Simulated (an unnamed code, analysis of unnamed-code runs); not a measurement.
# V_S (site 1) in SrAl2S4 (Cccm), charge 0

Wanted: the geometry of V_S (site 1) at charge 0 in SrAl2S4 (Cccm), and the states that it brings. We take a cell of 56 host atoms with 1 S taken out.

Main program and level: unnamed code; plane-wave PAW DFT, PBEsol; relaxation and single points of a defect supercell.

## Step 1: The starting structure

The cell holds 55 atoms: 8 Sr, 16 Al and 31 S. Cell: a = 14.695 Å, b = 11.978 Å, c = 11.937 Å, α = 75.8°, β = 52.2°, γ = 52.0°. It derives from SrAl2S4 (space group Cccm). Nearest the centre at fractional (0.324, 0.676, 0.591): Al13 at 2.25 Å, Al10 at 2.29 Å, Sr6 at 3.07 Å, Sr2 at 3.07 Å, S29 at 3.27 Å, S28 at 3.42 Å, S30 at 3.63 Å, Al12 at 3.71 Å.

Screening for the image-charge correction: ε∞ = (5.15, 4.65, 4.64), ε0 = (9.32, 8.46, 7.92), from a response run on this crystal (DFPT, PBEsol) at that run's own cell.

The cell's shortest repeat is 11.8 Å.

## Step 2: Geometry, PBEsol

Each atom starts 0.05 Å or so off its site in a random direction: a symmetric start keeps its symmetry, and would miss off-centre moves and Jahn–Teller distortions. Forces are taken at the zone centre alone.

The input, q0.relax_smeared/input.yaml:

```yaml
crystal:
  lattice:
    - [0.0, 10.36681709, 10.41477452]
    - [5.91708563, 0.0, 10.41477452]
    - [5.91708563, 10.36681709, 0.0]
  atoms:
    - { symbol: Sr, position: [0.375, 0.875, 0.125] }
    - { symbol: Sr, position: [0.375, 0.875, 0.625] }
    - { symbol: Sr, position: [0.875, 0.375, 0.125] }
    - { symbol: Sr, position: [0.875, 0.375, 0.625] }
    - { symbol: Sr, position: [0.125, 0.625, 0.375] }
    - { symbol: Sr, position: [0.125, 0.625, 0.875] }
    - { symbol: Sr, position: [0.625, 0.125, 0.375] }
    - { symbol: Sr, position: [0.625, 0.125, 0.875] }
    - { symbol: Al, position: [0.11860939, 0.88139061, 0.11981368] }
    - { symbol: Al, position: [0.11860939, 0.88139061, 0.61981368] }
    - { symbol: Al, position: [0.61860939, 0.38139061, 0.11981368] }
    - { symbol: Al, position: [0.61860939, 0.38139061, 0.61981368] }
    - { symbol: Al, position: [0.38139061, 0.61860939, 0.38018632] }
    - { symbol: Al, position: [0.38139061, 0.61860939, 0.88018632] }
    - { symbol: Al, position: [0.88139061, 0.11860939, 0.38018632] }
    - { symbol: Al, position: [0.88139061, 0.11860939, 0.88018632] }
    - { symbol: Al, position: [0.36981368, 0.13018632, 0.36860939] }
    - { symbol: Al, position: [0.36981368, 0.13018632, 0.86860939] }
    - { symbol: Al, position: [0.86981368, 0.63018632, 0.36860939] }
    - { symbol: Al, position: [0.86981368, 0.63018632, 0.86860939] }
    - { symbol: Al, position: [0.13018632, 0.36981368, 0.13139061] }
    - { symbol: Al, position: [0.13018632, 0.36981368, 0.63139061] }
    - { symbol: Al, position: [0.63018632, 0.86981368, 0.13139061] }
    - { symbol: Al, position: [0.63018632, 0.86981368, 0.63139061] }
    - { symbol: S, position: [0.32363615, 0.67636385, 0.09106717] }
    - { symbol: S, position: [0.32363615, 0.67636385, 0.59106717] }
    - { symbol: S, position: [0.82363615, 0.17636385, 0.09106717] }
    - { symbol: S, position: [0.82363615, 0.17636385, 0.59106717] }
    - { symbol: S, position: [0.17636385, 0.82363615, 0.40893283] }
    - { symbol: S, position: [0.17636385, 0.82363615, 0.90893283] }
    - { symbol: S, position: [0.67636385, 0.32363615, 0.40893283] }
    - { symbol: S, position: [0.67636385, 0.32363615, 0.90893283] }
    - { symbol: S, position: [0.34106717, 0.15893283, 0.07363615] }
    - { symbol: S, position: [0.34106717, 0.15893283, 0.57363615] }
    - { symbol: S, position: [0.84106717, 0.65893283, 0.07363615] }
    - { symbol: S, position: [0.84106717, 0.65893283, 0.57363615] }
    - { symbol: S, position: [0.15893283, 0.34106717, 0.42636385] }
    - { symbol: S, position: [0.15893283, 0.34106717, 0.92636385] }
    - { symbol: S, position: [0.65893283, 0.84106717, 0.42636385] }
    - { symbol: S, position: [0.65893283, 0.84106717, 0.92636385] }
    - { symbol: S, position: [0.41743096, 0.91743096, 0.33256904] }
    - { symbol: S, position: [0.41743096, 0.91743096, 0.83256904] }
    - { symbol: S, position: [0.91743096, 0.41743096, 0.33256904] }
    - { symbol: S, position: [0.91743096, 0.41743096, 0.83256904] }
    - { symbol: S, position: [0.08256904, 0.08256904, 0.16743096] }
    - { symbol: S, position: [0.08256904, 0.08256904, 0.66743096] }
    - { symbol: S, position: [0.58256904, 0.58256904, 0.16743096] }
    - { symbol: S, position: [0.58256904, 0.58256904, 0.66743096] }
    - { symbol: S, position: [0.08256904, 0.58256904, 0.16743096] }
    - { symbol: S, position: [0.08256904, 0.58256904, 0.66743096] }
    - { symbol: S, position: [0.58256904, 0.08256904, 0.16743096] }
    - { symbol: S, position: [0.58256904, 0.08256904, 0.66743096] }
    - { symbol: S, position: [0.41743096, 0.41743096, 0.33256904] }
    - { symbol: S, position: [0.41743096, 0.41743096, 0.83256904] }
    - { symbol: S, position: [0.91743096, 0.91743096, 0.33256904] }
    - { symbol: S, position: [0.91743096, 0.91743096, 0.83256904] }
  supercell: [1, 1, 1]
  defects: [{ vacancy: 25 }]
basis:
  ecutwfc: 420
  xc_grid: 2
hamiltonian:
  xc: pbesol
kpoints:
  mp_grid: { grid: [1, 1, 1] }
scf:
  occupations: { method: fermi_dirac, width: 0.01 }
  max_iter: 60
output:
  forces: true
  charged_corrections: { epsilon: [5.15, 4.65, 4.64], static_epsilon: [9.32, 8.46, 7.92] }
relax:
  f_tol: 0.01
  max_steps: 80
  random_displacement: { amplitude: 0.05, seed: 2540 }
checkpoint:
  write: "../q0.relax_smeared.run"
  compress: false
  write_wavefunctions: true
  write_every: 100000
```

Command:

```sh
$ dft run input.yaml --threads 4 --pin off --max-ram 7536MiB --backend cpu --events-out ev --progress --plain --runs-dir out
```

Numbers of over 12 decimals in the logs are rounded to 6 here.

Log:

```text
[... repeated set-up lines and file paths are left out, and long positions are rounded to six places ...]
Engine: dft, aarch64-unknown-linux-gnu
Pseudopotentials: kind: paw
Pseudopotential: Sr, paw, valence charge 10, recommended cutoff 420 eV (normal), Sr.paw
Pseudopotential: Al, paw, valence charge 3, recommended cutoff 420 eV (normal), Al.paw
Pseudopotential: S, paw, valence charge 6, recommended cutoff 420 eV (normal), S.paw
Functional definition: PBEsol
  exchange = pbesol_x
  correlation = pbesol_c
Crystal: 55 atoms, lattice volume = 1277.713 Å³
Basis set: ecut = 420 eV, 24919 PW (Γ), exchange–correlation on 200×162×160 points (8 copies of the dense FFT grid, shifted against one another)
Bands: 212, of which v1, the nominal top of the filled ones, is band 157 counted from 1 (156 counted from 0)
Symmetry: 1 space group operations
k-points: 1
Non-local potential: Sr, projectors of the file, l = 0: 3, l = 1: 2, l = 2: 2
Non-local potential: Al, projectors of the file, l = 0: 2, l = 1: 2, l = 2: 1
Non-local potential: S, projectors of the file, l = 0: 2, l = 1: 2, l = 2: 2
PAW form: soft (Blöchl's): semilocal exchange-correlation on the pseudo side does not see the compensation charge
PAW frozen core: Sr, regenerated for the run's functional, and the local potential with it (the file was generated under x = pbe(κ = 0.804, μ = 0.219515), c = pbe(β = 0.066725))
PAW frozen core: Al, regenerated for the run's functional, and the local potential with it (the file was generated under x = pbe(κ = 0.804, μ = 0.219515), c = pbe(β = 0.066725))
PAW frozen core: S, regenerated for the run's functional, and the local potential with it (the file was generated under x = pbe(κ = 0.804, μ = 0.219515), c = pbe(β = 0.066725))
PAW one-centre angular grid: Sr, 110 points (default); XC on 64 Gauss nodes
PAW one-centre angular grid: Al, 110 points (default); XC on 64 Gauss nodes
PAW one-centre angular grid: S, 110 points (default); XC on 64 Gauss nodes
Initial density: superposition of atomic densities (neutral atoms: chi_scale 0, normalization atom), corrected by the library's trained network
Initial wavefunctions: pseudopotential atomic-orbital guess
Functional: x = pbesol(κ = 0.804, μ = 0.123457), c = pbesol(β = 0.046)
SCF iter   1: F=—  HF=-63840.315111 eV  |F-HF|=—  |Δ(HF+E_count)|=         —  Δρ=3.87e-3  dr2=4.19e-1  ethr=1.77e-3  ⟨swp⟩=9.0  Hψ=1139  notcnv=0  defer=38
preconditioner: auto → Resta (q_TF=auto, 2.159 Å⁻¹)  ε∞=3.5  [insulator: Δε(μ)=1.980 eV  Ē_g=11.289 eV  σ=0.010 eV  W_gap=1.00  n_scr=192 (ndim 8)  ℏωp=17.9 eV  f_vac=0.037  D(μ)=0.00/eV (n_scr^D=0)  ε∞_Penn≈3.5]
SCF iter   2: F=—  HF=-63840.208538 eV  |F-HF|=—  |Δ(HF+E_count)|=   1.07e-1  Δρ=1.52e-3  dr2=6.17e-2  ethr=1.34e-4  ⟨swp⟩=3.0  Hψ=314  notcnv=0  defer=51
SCF iter   3: F=—  HF=-63840.197003 eV  |F-HF|=—  |Δ(HF+E_count)|=   1.15e-2  Δρ=5.04e-4  dr2=5.81e-3  ethr=1.97e-5  ⟨swp⟩=3.0  Hψ=247  notcnv=0  defer=51
SCF iter   4: F=—  HF=-63840.196696 eV  |F-HF|=—  |Δ(HF+E_count)|=   3.06e-4  Δρ=1.10e-4  dr2=2.92e-4  ethr=1.85e-6  ⟨swp⟩=3.0  Hψ=252  notcnv=0  defer=51
SCF iter   5: F=—  HF=-63840.197897 eV  |F-HF|=—  |Δ(HF+E_count)|=   1.20e-3  Δρ=3.86e-5  dr2=3.95e-5  ethr=9.30e-8  ⟨swp⟩=2.0  Hψ=358  notcnv=0  defer=51
SCF iter   6: F=—  HF=-63840.197909 eV  |F-HF|=—  |Δ(HF+E_count)|=   1.19e-5  Δρ=1.27e-5  dr2=5.62e-6  ethr=1.26e-8  ⟨swp⟩=2.0  Hψ=259  notcnv=0  defer=51
SCF iter   7: F=-63840.197911 eV  HF=-63840.197911 eV  |F-HF|=8.98e-8  |Δ(HF+E_count)|=   1.76e-6  Δρ=4.74e-6  dr2=6.21e-7  ethr=7.96e-10  ⟨swp⟩=5.0  Hψ=677  notcnv=0
SCF 1 converged in 7 iterations: F = -63840.197911 eV  dr2 = 6.21e-7
  greatest PAW one-centre occupation: 0.986 electrons in one spin orbital (limit 2), on the Sr atom at site 3 (counted from 0), in its partial waves of l = 0
relax step   1: F+E_penalty+E_count = -63840.19791115 eV  Δ(F+E_penalty+E_count) = +0.000e0 eV  max|allowed force component| = 1.456e0 eV/Å  Δτ_max = 0.0000 Å  (7 SCF iters, dr2 threshold 2.50e-6 eV, accepted)
[... the SCF cycles and remarks between the steps are left out from here to the last step ...]
relax step   2: F+E_penalty+E_count = -63841.05127277 eV  Δ(F+E_penalty+E_count) = -8.534e-1 eV  max|allowed force component| = 5.633e-1 eV/Å  Δτ_max = 0.1906 Å  (5 SCF iters, dr2 threshold 1.00e-4 eV, accepted)
relax step   3: F+E_penalty+E_count = -63841.13974837 eV  Δ(F+E_penalty+E_count) = -8.848e-2 eV  max|allowed force component| = 1.566e-1 eV/Å  Δτ_max = 0.1346 Å  (5 SCF iters, dr2 threshold 1.98e-5 eV, accepted)
relax step   4: F+E_penalty+E_count = -63841.08509598 eV  Δ(F+E_penalty+E_count) = +5.465e-2 eV  max|allowed force component| = 5.407e-1 eV/Å  Δτ_max = 0.1416 Å  (7 SCF iters, dr2 threshold 1.90e-6 eV, rejected (line search))
relax step   5: F+E_penalty+E_count = -63841.18759722 eV  Δ(F+E_penalty+E_count) = -4.785e-2 eV  max|allowed force component| = 4.920e-2 eV/Å  Δτ_max = 0.0691 Å  (8 SCF iters, accepted)
relax step   6: F+E_penalty+E_count = -63841.18976314 eV  Δ(F+E_penalty+E_count) = -2.166e-3 eV  max|allowed force component| = 1.489e-2 eV/Å  Δτ_max = 0.0169 Å  (6 SCF iters, dr2 threshold 1.87e-7 eV, accepted)
SCF iter   1: F=—  HF=-63841.188936 eV  |F-HF|=—  |Δ(HF+E_count)|=         —  Δρ=1.50e-4  dr2=4.33e-4  ethr=9.57e-7  ⟨swp⟩=6.0  Hψ=528  notcnv=0  defer=48
SCF iter   2: F=—  HF=-63841.188851 eV  |F-HF|=—  |Δ(HF+E_count)|=   8.51e-5  Δρ=7.49e-5  dr2=8.31e-5  ethr=1.38e-7  ⟨swp⟩=2.0  Hψ=393  notcnv=0  defer=48
SCF iter   3: F=—  HF=-63841.189933 eV  |F-HF|=—  |Δ(HF+E_count)|=   1.08e-3  Δρ=1.65e-5  dr2=3.69e-6  ethr=2.65e-8  ⟨swp⟩=2.0  Hψ=313  notcnv=0  defer=48
SCF iter   4: F=—  HF=-63841.189934 eV  |F-HF|=—  |Δ(HF+E_count)|=   1.46e-7  Δρ=3.45e-6  dr2=2.64e-7  ethr=1.17e-9  ⟨swp⟩=2.0  Hψ=321  notcnv=0  defer=48
SCF iter   5: F=-63841.189934 eV  HF=-63841.189934 eV  |F-HF|=2.48e-8  |Δ(HF+E_count)|=   9.32e-8  Δρ=1.14e-6  dr2=2.55e-8  ethr=3.18e-11  ⟨swp⟩=5.0  Hψ=678  notcnv=0
SCF 7 converged in 5 iterations: F = -63841.189934 eV  dr2 = 2.55e-8
relax step   7: F+E_penalty+E_count = -63841.18993364 eV  Δ(F+E_penalty+E_count) = -1.705e-4 eV  max|allowed force component| = 8.498e-3 eV/Å  Δτ_max = 0.0057 Å  (5 SCF iters, accepted)
NSCF: frozen V_eff on 1 k-points
the band table was solved once a step of the walk had ended and its energy, with any forces and stress, was formed, with the checks that follow a solve (1074 applications of the Hamiltonian). They found nothing against the state; [...]
SCF converged after 5 iterations
Free energy (F): -63841.189934 eV
Harris-Foulkes:  -63841.189934 eV  (|F-HF|=2.48e-8)
Internal energy: -63841.189934 eV  (E = F + TS)
E sigma→0 (E₀):  -63841.189934 eV
Fermi energy:    6.557683 eV
--- Per-component energies (eV) ---
  E_band       = -1020.435851
  E_kinetic    = 5669.561802
  E_local      = -10403.851629  (includes V_loc(G=0)·N_el)
  E_nonlocal   = 2673.139942
  E_hartree    = 3039.086571
  E_xc         = -5001.507507
  E_vxc        = -4490.634921  (∫ρ·V_xc dr)
  E_paw        = -46542.778029  (= ΣΔE_a)
  E_vpaw       = -546.824152  (= ΣTr[D̂ρ^β])
  E_aug_tail   = -0.000000  (compensation charges beyond the density's cutoff)
  E_ewald      = -13278.142516
  E_core_change = 3.301432  (= ΣΔE_core)
  E_smearing   = -0.000000  (= −TS)
  E_closure    = 0.000000  (closes the sum)
  Σ components = -63841.189934   (vs F -63841.189934, Δ=0.00e0)
--- Forces (eV/Å), atoms counted from 1 ---
  atom   1  Sr    -0.00026267    -0.00034192     0.00116874
  atom   2  Sr     0.00207021     0.00098925     0.00211502
  [... 3 atoms left out ...]
  atom   6  Sr     0.00218631    -0.00035719    -0.00289402
  [... 3 atoms left out ...]
  atom  10  Al     0.00314173    -0.00849792    -0.00011409
  [... 1 atom left out ...]
  atom  12  Al    -0.00079511     0.00201088    -0.00007754
  atom  13  Al    -0.00560022    -0.00733636    -0.00015820
  [... 14 atoms left out ...]
  atom  28  S      0.00008341     0.00027154     0.00018091
  atom  29  S     -0.00235899    -0.00192835    -0.00007849
  atom  30  S      0.00136966     0.00084530     0.00005764
  [... 14 atoms left out ...]
  atom  45  S     -0.00302329     0.00238082     0.00081389
  [... 9 atoms left out ...]
  atom  55  S     -0.00263975     0.00235975    -0.00086551
  max |Σ_I F_I| component: 1.81e-5 eV/Å
--- Band table (eV) ---
  k-point 0: bands = ["-29.3486", "-29.3483", "-29.2672", "-29.2669", [... 204 left out ...] "10.4318", "10.4639", "10.4963", "10.5139"]
--- Relaxed structure (7 steps of the walk, 6 accepted, 0 SCFs on fresh bases) ---
  F+E_penalty+E_count = -63841.18993364 eV   max|allowed force component| = 8.498e-3 eV/Å
  atoms:
    - { symbol: Sr, position: [0.373908, 0.872624, 0.126872] }
    - { symbol: Sr, position: [0.372961, 0.880732, 0.625187] }
    [... 3 atoms left out ...]
    - { symbol: Sr, position: [0.119463, 0.627242, 0.878710] }
    [... 3 atoms left out ...]
    - { symbol: Al, position: [0.131368, 0.868830, 0.611612] }
    [... 1 atom left out ...]
    - { symbol: Al, position: [0.621120, 0.379084, 0.615543] }
    - { symbol: Al, position: [0.365906, 0.634291, 0.404349] }
    [... 14 atoms left out ...]
    - { symbol: S, position: [0.167990, 0.832199, 0.405671] }
    - { symbol: S, position: [0.178602, 0.821599, 0.900276] }
    - { symbol: S, position: [0.679298, 0.320896, 0.405236] }
    [... 14 atoms left out ...]
    - { symbol: S, position: [0.086287, 0.076869, 0.665410] }
    [... 9 atoms left out ...]
    - { symbol: S, position: [0.923335, 0.913900, 0.828360] }
```

It took 38 s on 4 threads of Arm Neoverse V2, shared host; peak memory 1.4 GiB.

The steps of the relaxation:

```
step  energy less that of the first step (eV)  largest force component (eV/Å)
   1                                   0.0000                          1.4561
   2                                  -0.8534                          0.5633
   3                                  -0.9418                          0.1566
   4                                  -0.8872                          0.5407
   5                                  -0.9897                          0.0492
   6                                  -0.9919                          0.0149
   7                                  -0.9920                          0.0085
```

Relaxation step 4 was tried and not accepted.

The atoms that moved most (Å, from the sites as typed, ahead of the random displacement, the mean shift of all atoms taken out):

```
atom      dx      dy      dz  length
Al13   0.236   0.097   0.000   0.256
 S52   0.118   0.071   0.033   0.141
 S46   0.118   0.071  -0.033   0.141
Al10  -0.122   0.054   0.000   0.134
 S28   0.032  -0.114   0.000   0.118
 S29  -0.063  -0.060   0.000   0.086
Al11   0.079   0.028   0.000   0.084
 S53  -0.033  -0.074   0.002   0.081
```

The largest force component ends at 0.0085 eV/Å, within the tolerance of 0.01 eV/Å. The energy fell by 0.99 eV, counted from the randomly displaced start.

Neighbours of the ideal centre at the end:

```
atom  distance (Å)
Al13         2.019
Al10         2.181
 Sr6         3.114
 Sr2         3.118
 S29         3.182
 S28         3.540
 S30         3.655
 S55         3.691
 S45         3.693
Al12         3.708
```

(Continued in part 2 of 2.)

[Logs are printed without paths, hosts, clocks, repeated set-up lines and the standing remarks that a program may print on its own settings, such as how far it seeks lower states.]

[Hosts, paths, dates, database ids (printed as entryN), source tags and the programs' standing remarks are cut or masked in the printed files.]

[A defect's name tells the site on which it was built; relaxed atoms can leave that site.]

[For some hosts the program warned that the k-mesh of the response run may be too coarse for force constants and the static dielectric constant; such warnings are not shown here.]
